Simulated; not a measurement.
# Preparing Li3VO4 (Pmn2_1) as a host crystal, part 3 of 3

Aim: the runs on the perfect crystal Li3VO4 (Pmn2_1) that a defect calculation needs first.

Plane-wave PAW DFT, LDA; single point of the host's primitive cell on a dense mesh (the session's first sound run).

So far: Set-up; Primitive cell on a dense mesh; Self-consistent run; Defect free supercell relaxed from its symmetric sites.

### 5. Defect free supercell relaxed from displaced atoms

This step: plane-wave PAW DFT, LDA; relaxation of the defect-free supercell from random displacements, a test of the host's stability.

The input, pristine.rattled/input.yaml:

```yaml
crystal:
  lattice:
    - [-6.1884963874, 5.3281040998, 4.8145778224]
    - [6.1884963874, -5.3281040998, 4.8145778224]
    - [6.1884963874, 5.3281040998, -4.8145778224]
  atoms:
    - { symbol: Li, position: [0.3390208101, 0.1291448811, 0.4573009306] }
    - { symbol: Li, position: [0.3390208101, 0.6291448811, 0.9573009306] }
    - { symbol: Li, position: [0.8390208101, 0.1291448811, 0.9573009306] }
    - { symbol: Li, position: [0.8390208101, 0.6291448811, 0.4573009306] }
    - { symbol: Li, position: [0.4218439505, 0.3817198795, 0.2926990694] }
    - { symbol: Li, position: [0.4218439505, 0.8817198795, 0.7926990694] }
    - { symbol: Li, position: [0.9218439505, 0.3817198795, 0.7926990694] }
    - { symbol: Li, position: [0.9218439505, 0.8817198795, 0.2926990694] }
    - { symbol: Li, position: [0.4218439505, 0.1291448811, 0.040124071] }
    - { symbol: Li, position: [0.4218439505, 0.6291448811, 0.540124071] }
    - { symbol: Li, position: [0.9218439505, 0.1291448811, 0.540124071] }
    - { symbol: Li, position: [0.9218439505, 0.6291448811, 0.040124071] }
    - { symbol: Li, position: [0.3390208101, 0.3817198795, 0.709875929] }
    - { symbol: Li, position: [0.3390208101, 0.8817198795, 0.209875929] }
    - { symbol: Li, position: [0.8390208101, 0.3817198795, 0.209875929] }
    - { symbol: Li, position: [0.8390208101, 0.8817198795, 0.709875929] }
    - { symbol: Li, position: [0.090324451, 0.2556451898, 0.3346792611] }
    - { symbol: Li, position: [0.090324451, 0.7556451898, 0.8346792611] }
    - { symbol: Li, position: [0.590324451, 0.2556451898, 0.8346792611] }
    - { symbol: Li, position: [0.590324451, 0.7556451898, 0.3346792611] }
    - { symbol: Li, position: [0.1709659287, 0.2556451898, 0.9153207389] }
    - { symbol: Li, position: [0.1709659287, 0.7556451898, 0.4153207389] }
    - { symbol: Li, position: [0.6709659287, 0.2556451898, 0.4153207389] }
    - { symbol: Li, position: [0.6709659287, 0.7556451898, 0.9153207389] }
    - { symbol: V, position: [0.0852151253, 0.0007487809, 0.0844663444] }
    - { symbol: V, position: [0.0852151253, 0.5007487809, 0.5844663444] }
    - { symbol: V, position: [0.5852151253, 0.0007487809, 0.5844663444] }
    - { symbol: V, position: [0.5852151253, 0.5007487809, 0.0844663444] }
    - { symbol: V, position: [0.1662824365, 0.0007487809, 0.6655336556] }
    - { symbol: V, position: [0.1662824365, 0.5007487809, 0.1655336556] }
    - { symbol: V, position: [0.6662824365, 0.0007487809, 0.1655336556] }
    - { symbol: V, position: [0.6662824365, 0.5007487809, 0.6655336556] }
    - { symbol: O, position: [0.2160080819, 0.1691663873, 0.2739081917] }
    - { symbol: O, position: [0.2160080819, 0.6691663873, 0.7739081917] }
    - { symbol: O, position: [0.7160080819, 0.1691663873, 0.7739081917] }
    - { symbol: O, position: [0.7160080819, 0.6691663873, 0.2739081917] }
    - { symbol: O, position: [0.4099699369, 0.3243598766, 0.0856100603] }
    - { symbol: O, position: [0.4099699369, 0.8243598766, 0.5856100603] }
    - { symbol: O, position: [0.9099699369, 0.3243598766, 0.5856100603] }
    - { symbol: O, position: [0.9099699369, 0.8243598766, 0.0856100603] }
    - { symbol: O, position: [0.2160080819, 0.4420998901, 0.5468416946] }
    - { symbol: O, position: [0.2160080819, 0.9420998901, 0.0468416946] }
    - { symbol: O, position: [0.7160080819, 0.4420998901, 0.0468416946] }
    - { symbol: O, position: [0.7160080819, 0.9420998901, 0.5468416946] }
    - { symbol: O, position: [0.1452581956, 0.4420998901, 0.9760918083] }
    - { symbol: O, position: [0.1452581956, 0.9420998901, 0.4760918083] }
    - { symbol: O, position: [0.6452581956, 0.4420998901, 0.4760918083] }
    - { symbol: O, position: [0.6452581956, 0.9420998901, 0.9760918083] }
    - { symbol: O, position: [0.1452581956, 0.1691663873, 0.7031583054] }
    - { symbol: O, position: [0.1452581956, 0.6691663873, 0.2031583054] }
    - { symbol: O, position: [0.6452581956, 0.1691663873, 0.2031583054] }
    - { symbol: O, position: [0.6452581956, 0.6691663873, 0.7031583054] }
    - { symbol: O, position: [0.3726574072, 0.0550131146, 0.8176442926] }
    - { symbol: O, position: [0.3726574072, 0.5550131146, 0.3176442926] }
    - { symbol: O, position: [0.8726574072, 0.0550131146, 0.3176442926] }
    - { symbol: O, position: [0.8726574072, 0.5550131146, 0.8176442926] }
    - { symbol: O, position: [0.487368822, 0.0550131146, 0.4323557074] }
    - { symbol: O, position: [0.487368822, 0.5550131146, 0.9323557074] }
    - { symbol: O, position: [0.987368822, 0.0550131146, 0.9323557074] }
    - { symbol: O, position: [0.987368822, 0.5550131146, 0.4323557074] }
    - { symbol: O, position: [0.4887498163, 0.3243598766, 0.6643899397] }
    - { symbol: O, position: [0.4887498163, 0.8243598766, 0.1643899397] }
    - { symbol: O, position: [0.9887498163, 0.3243598766, 0.1643899397] }
    - { symbol: O, position: [0.9887498163, 0.8243598766, 0.6643899397] }
basis:
  ecutwfc: 420
  xc_grid: 2
hamiltonian:
  xc: lda
kpoints:
  mp_grid: { grid: [1, 1, 1] }
scf:
  occupations: { method: fermi_dirac, width: 0.01 }
  max_iter: 80
output:
  forces: true
relax:
  f_tol: 0.01
  max_steps: 120
  random_displacement: { amplitude: 0.08, seed: 57 }
checkpoint:
  write: "../pristine.rattled.run"
  compress: false
  write_wavefunctions: false
  write_every: 100000
```

Run with:

```
$ dft run input.yaml --threads 4 --pin off --max-ram 7536MiB --backend cpu --events-out ev --progress --plain --runs-dir out
```

Numbers of over 12 decimals in the logs are rounded to 6 here.

Output:

```text
[...]
Crystal: 64 atoms, lattice volume = 635.003 Å³
Basis set: ecut = 420 eV, 12421 PW (Γ), exchange–correlation on 128×128×128 points (8 copies of the dense FFT grid, shifted against one another)
Bands: 248, of which v1, the nominal top of the filled ones, is band 184 counted from 1 (183 counted from 0)
Symmetry: 1 space group operations
k-points: 1
[...]
SCF iter   1: F=—  HF=-45563.016647 eV  |F-HF|=—  |Δ(HF+E_count)|=         —  Δρ=1.61e-2  dr2=1.49e0  ethr=1.77e-3  ⟨swp⟩=6.0  Hψ=827  notcnv=0  defer=37
[...]
SCF iter  12: F=-45562.546802 eV  HF=-45562.546802 eV  |F-HF|=8.59e-8  |Δ(HF+E_count)|=   8.44e-7  Δρ=4.92e-6  dr2=1.84e-7  ethr=6.79e-10  ⟨swp⟩=2.0  Hψ=720  notcnv=0
SCF 1 converged in 12 iterations: F = -45562.546802 eV  dr2 = 1.84e-7
[...]
relax step   1: F+E_penalty+E_count = -45562.54680171 eV  Δ(F+E_penalty+E_count) = +0.000e0 eV  max|allowed force component| = 5.112e0 eV/Å  Δτ_max = 0.0000 Å  (12 SCF iters, dr2 threshold 2.50e-6 eV, accepted)
[...]
relax step   2: F+E_penalty+E_count = -45564.96620174 eV  Δ(F+E_penalty+E_count) = -2.419e0 eV  max|allowed force component| = 2.187e0 eV/Å  Δτ_max = 0.0634 Å  (8 SCF iters, dr2 threshold 1.00e-4 eV, accepted)
relax step   3: F+E_penalty+E_count = -45565.86479168 eV  Δ(F+E_penalty+E_count) = -8.986e-1 eV  max|allowed force component| = 8.744e-2 eV/Å  Δτ_max = 0.0752 Å  (8 SCF iters, dr2 threshold 1.00e-4 eV, accepted)
relax step   4: F+E_penalty+E_count = -45565.87031097 eV  Δ(F+E_penalty+E_count) = -5.519e-3 eV  max|allowed force component| = 6.325e-3 eV/Å  Δτ_max = 0.0124 Å  (8 SCF iters, dr2 threshold 4.78e-7 eV, accepted)
iter 1 solved again at ethr=4.09e-11 eV; its pass at ethr=3.10e-3 eV (dr2=1.51e-7 eV) is discarded
[...]
SCF iter   3: F=-45565.870311 eV  HF=-45565.870311 eV  |F-HF|=3.06e-10  |Δ(HF+E_count)|=   1.82e-8  Δρ=1.34e-6  dr2=1.36e-8  ethr=2.72e-11  ⟨swp⟩=2.0  Hψ=662  notcnv=0
SCF 5 converged in 3 iterations: F = -45565.870311 eV  dr2 = 1.36e-8
relax step   5: F+E_penalty+E_count = -45565.87031107 eV  Δ(F+E_penalty+E_count) = -9.823e-8 eV  max|allowed force component| = 6.331e-3 eV/Å  Δτ_max = 0.0000 Å  (3 SCF iters, accepted)
SCF converged after 3 iterations
Free energy (F): -45565.870311 eV
[...]
Internal energy: -45565.870311 eV  (E = F + TS)
E sigma→0 (E₀):  -45565.870311 eV
Fermi energy:    5.323837 eV
[...]
--- Forces (eV/Å), atoms counted from 1 ---
  atom   1  Li     0.00019106    -0.00111133    -0.00158323
  atom   2  Li     0.00021625    -0.00126029    -0.00091680
  atom   3  Li    -0.00064323     0.00007823    -0.00266076
  atom   4  Li    -0.00303627    -0.00150171    -0.00159766
  atom   5  Li     0.00026689     0.00185377    -0.00099487
  atom   6  Li     0.00286255     0.00085628    -0.00263204
  atom   7  Li     0.00040835     0.00244931    -0.00201616
  atom   8  Li     0.00241125     0.00050303    -0.00083913
  atom   9  Li    -0.00196857     0.00230752    -0.00233458
  atom  10  Li     0.00015699     0.00047174    -0.00498076
  atom  11  Li    -0.00116204    -0.00046558     0.00210949
  atom  12  Li    -0.00110116     0.00025385     0.00045058
  atom  13  Li    -0.00104106     0.00010669    -0.00281177
  atom  14  Li    -0.00218083    -0.00009826    -0.00019582
  atom  15  Li     0.00330345    -0.00186318    -0.00413754
  atom  16  Li     0.00223387    -0.00002868     0.00088535
  atom  17  Li    -0.00112030    -0.00055654     0.00147700
  atom  18  Li    -0.00030193    -0.00105649     0.00153021
  atom  19  Li    -0.00025098    -0.00211060     0.00140452
  atom  20  Li    -0.00004406    -0.00185009    -0.00017322
  atom  21  Li    -0.00072308    -0.00014802     0.00275947
  atom  22  Li     0.00192743     0.00229407    -0.00139815
  atom  23  Li     0.00053152     0.00224556     0.00093770
  atom  24  Li     0.00013343     0.00152172     0.00279617
  atom  25  V      0.00263236    -0.00172264     0.00225011
  atom  26  V     -0.00239202     0.00091739     0.00142473
  atom  27  V     -0.00287095     0.00360294     0.00449554
  atom  28  V     -0.00292754     0.00432855     0.00198829
  atom  29  V     -0.00209597     0.00059522     0.00423659
  atom  30  V      0.00046884    -0.00464318     0.00122408
  atom  31  V      0.00065298     0.00071608     0.00633069
  atom  32  V     -0.00285451    -0.00451024     0.00498682
  atom  33  O     -0.00272292    -0.00216492     0.00289092
  atom  34  O      0.00372141    -0.00101414    -0.00012439
  atom  35  O      0.00147622     0.00168323     0.00252634
  atom  36  O      0.00156080    -0.00016912     0.00215547
  atom  37  O     -0.00069635    -0.00471324    -0.00047547
  atom  38  O     -0.00222925    -0.00428737    -0.00104254
  atom  39  O      0.00162900    -0.00328368    -0.00033138
  atom  40  O     -0.00212826    -0.00096841    -0.00340611
[...]
atom  53  O      0.00170871    -0.00274580     0.00144299
  atom  54  O     -0.00021895    -0.00133037    -0.00059846
  atom  55  O     -0.00136282     0.00255190     0.00131310
  atom  56  O     -0.00006505     0.00070687    -0.00043563
  atom  57  O      0.00171554    -0.00078196    -0.00423754
  atom  58  O      0.00119559     0.00241299     0.00123888
  atom  59  O     -0.00032999     0.00250287    -0.00052194
  atom  60  O      0.00163377    -0.00141323     0.00105758
  atom  61  O     -0.00005141     0.00199535    -0.00052132
  atom  62  O      0.00032543     0.00356355    -0.00186072
  atom  63  O     -0.00165929     0.00432774     0.00202616
  atom  64  O      0.00079070     0.00063184    -0.00486676
  max |Σ_I F_I| component: 6.95e-6 eV/Å
--- Relaxed structure (5 steps of the walk, 5 accepted, 0 SCFs on fresh bases) ---
  F+E_penalty+E_count = -45565.87031107 eV   max|allowed force component| = 6.331e-3 eV/Å
  atoms:
    - { symbol: Li, position: [0.339537, 0.129649, 0.456963] }
    - { symbol: Li, position: [0.339377, 0.629553, 0.956887] }
    - { symbol: Li, position: [0.839459, 0.129680, 0.956915] }
    - { symbol: Li, position: [0.839490, 0.629720, 0.457043] }
    - { symbol: Li, position: [0.422288, 0.382262, 0.292553] }
    - { symbol: Li, position: [0.422415, 0.882261, 0.792469] }
    - { symbol: Li, position: [0.922327, 0.382301, 0.792437] }
    - { symbol: Li, position: [0.922426, 0.882280, 0.292536] }
    - { symbol: Li, position: [0.422377, 0.129687, 0.039909] }
    - { symbol: Li, position: [0.422488, 0.629772, 0.539814] }
    - { symbol: Li, position: [0.922315, 0.129514, 0.539972] }
    - { symbol: Li, position: [0.922324, 0.629632, 0.039894] }
    - { symbol: Li, position: [0.339523, 0.382422, 0.709558] }
    - { symbol: Li, position: [0.339366, 0.882298, 0.209617] }
    - { symbol: Li, position: [0.839565, 0.382298, 0.209574] }
    - { symbol: Li, position: [0.839355, 0.882116, 0.709618] }
    - { symbol: Li, position: [0.090728, 0.256158, 0.334444] }
    - { symbol: Li, position: [0.090986, 0.756293, 0.834480] }
    - { symbol: Li, position: [0.590928, 0.256229, 0.834573] }
    - { symbol: Li, position: [0.590995, 0.756362, 0.334443] }
    - { symbol: Li, position: [0.171495, 0.256227, 0.915046] }
    - { symbol: Li, position: [0.171454, 0.756208, 0.414951] }
    - { symbol: Li, position: [0.671558, 0.256324, 0.414958] }
    - { symbol: Li, position: [0.671357, 0.756170, 0.915034] }
    - { symbol: V, position: [0.085664, 0.001257, 0.084256] }
    - { symbol: V, position: [0.085687, 0.501216, 0.584205] }
    - { symbol: V, position: [0.585687, 0.001262, 0.584227] }
    - { symbol: V, position: [0.585677, 0.501235, 0.084275] }
    - { symbol: V, position: [0.166791, 0.001317, 0.665276] }
    - { symbol: V, position: [0.166714, 0.501254, 0.165193] }
    - { symbol: V, position: [0.666555, 0.001145, 0.165179] }
    - { symbol: V, position: [0.666658, 0.501191, 0.665263] }
    - { symbol: O, position: [0.216432, 0.169766, 0.273612] }
    - { symbol: O, position: [0.216574, 0.669788, 0.773507] }
    - { symbol: O, position: [0.716468, 0.169814, 0.773518] }
    - { symbol: O, position: [0.716534, 0.669821, 0.273561] }
    - { symbol: O, position: [0.410610, 0.324979, 0.085502] }
    - { symbol: O, position: [0.410552, 0.825011, 0.585372] }
    - { symbol: O, position: [0.910609, 0.324907, 0.585377] }
    - { symbol: O, position: [0.910519, 0.824986, 0.085371] }
    - { symbol: O, position: [0.216563, 0.442838, 0.546436] }
    - { symbol: O, position: [0.216523, 0.942805, 0.046549] }
    - { symbol: O, position: [0.716604, 0.442828, 0.046617] }
    - { symbol: O, position: [0.716558, 0.942730, 0.546628] }
    - { symbol: O, position: [0.145898, 0.442763, 0.975838] }
    - { symbol: O, position: [0.146068, 0.942799, 0.475971] }
    - { symbol: O, position: [0.645920, 0.442792, 0.475928] }
    - { symbol: O, position: [0.645960, 0.942797, 0.975921] }
    - { symbol: O, position: [0.146130, 0.169945, 0.702984] }
    - { symbol: O, position: [0.145911, 0.669791, 0.202935] }
    - { symbol: O, position: [0.645956, 0.169793, 0.202916] }
    - { symbol: O, position: [0.645834, 0.669710, 0.703000] }
    - { symbol: O, position: [0.373127, 0.055502, 0.817397] }
    - { symbol: O, position: [0.373149, 0.555613, 0.317286] }
    - { symbol: O, position: [0.872904, 0.055410, 0.317339] }
    - { symbol: O, position: [0.873122, 0.555598, 0.817342] }
    - { symbol: O, position: [0.488056, 0.055632, 0.432103] }
    - { symbol: O, position: [0.487826, 0.555471, 0.932130] }
    - { symbol: O, position: [0.987897, 0.055566, 0.932134] }
    - { symbol: O, position: [0.987842, 0.555496, 0.432113] }
    - { symbol: O, position: [0.489286, 0.324904, 0.664135] }
    - { symbol: O, position: [0.489061, 0.824881, 0.163960] }
    - { symbol: O, position: [0.989284, 0.324980, 0.164050] }
    - { symbol: O, position: [0.989351, 0.825072, 0.664124] }
```

Run time: 14 s. Hardware: 4 threads of Intel Xeon Platinum 8259CL at 2.50GHz (Skylake/Cascade Lake), shared host; peak memory 0.96 GiB; 50 s of CPU time.

Step by step:

```
step  energy less that of the first step (eV)  largest force component (eV/Å)
   1                                   0.0000                          5.1118
   2                                  -2.4194                          2.1869
   3                                  -3.3180                          0.0874
   4                                  -3.3235                          0.0063
   5                                  -3.3235                          0.0063
```

The relaxation ends 52 meV an atom lower than the displaced start, with a largest force component of 0.0063 eV/Å.

### 6. Outcome

```json
{"supercell relaxed in its symmetry less the displaced and relaxed one": "0.000 eV", "energy an atom at the zone centre alone less that on the dense mesh": "0.001 eV"}
```

Step 5: The energy fell by 3.324 eV from the randomly displaced start; the atoms end within 0.005 Å of the sites as typed, once the mean shift is taken out. The displaced cell ends within 0.01 eV of the symmetric one relaxed in its symmetry, so no lower structure shows in this supercell. All at zero temperature.

[Logs are printed without paths, hosts, clocks, repeated set-up lines and the standing remarks that a program may print on its own settings, such as how far it seeks lower states.]

[Hosts, paths, dates, database ids (printed as entryN), source tags and the programs' standing remarks are cut or masked in the printed files.]

[Runs of the host that timed out are not shown.]

[For some hosts the program warned that the k-mesh of the response run may be too coarse for force constants and the static dielectric constant; such warnings are not always shown.]
